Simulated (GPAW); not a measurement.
LiTaO3 (R3c), treated twice.

```
Li Ta O
1.0
     2.57700    1.48783    4.59433
    -2.57700    1.48783    4.59433
     0.00000   -2.97566    4.59433
Li Ta O
2 2 6
Cartesian
  0.0000 0.0000 3.8703
  0.0000 0.0000 10.7618
  0.0000 0.0000 0.0124
  0.0000 0.0000 6.9039
  -0.6299 -1.4430 5.5564
  1.5647 0.1760 5.5564
  -0.9348 1.2670 5.5564
  -1.6422 -0.2208 7.8536
  0.6299 1.5326 7.8536
  1.0123 -1.3118 7.8536
```

The cell and positions come from the Crystallography Open Database and are kept as given unless a step says otherwise. Spin-orbit coupling is left out unless a run names it.

The first (GPAW, G0W0 on LDA, PAW, 4×4×4 mesh, 111 bands, screening to 60 eV, Godby-Needs plasmon pole) moved the gap on the mesh from 3.77 eV to 5.78 eV.

What gap does the second give (GPAW, one-shot HSE06 on LDA, PAW, 4×4×4 mesh, static)?

6.03 eV, that is +0.24 eV from the first. A hybrid holds a fixed share of exchange, and no screening is computed.

Wall times in the study that this comes from, which may hold more runs than are used here (GPAW, LiTaO3, 10 atoms, cutoff 600 eV), all on 8 MPI ranks of Intel Xeon at 2.50GHz (Skylake/Cascade Lake), shared host:

| run | level | k-mesh | bands | screening cutoff | frequencies | wall time |
| --- | --- | --- | --- | --- | --- | --- |
| SCF | LDA | 6×6×6 | – | – | – | 81 s |
| states at fixed density | LDA | 4×4×4 | 249 | – | – | 2.2 min |
| G0W0 | LDA | 4×4×4 | 111 | 60 eV | plasmon pole | 4.4 min |
| hybrid levels | HSE06 on LDA | 4×4×4 | – | – | – | 13 s |

Each time is that of one step. Some steps read the files of earlier runs, which need not all be listed here.

[Paths, hosts, dates, memory and timing lines, banners, echoed tables and standing remarks are left out of the program output.]

[Logs are printed without paths, hosts, clocks, repeated set-up lines and the standing remarks that a program may print on its own settings, such as how far it seeks lower states.]

[Runs of the session that timed out or met a known fault of the program may be left out.]

[Hosts, paths, dates, database ids (printed as entryN), source tags and the programs' standing remarks are cut or masked in the printed files.]
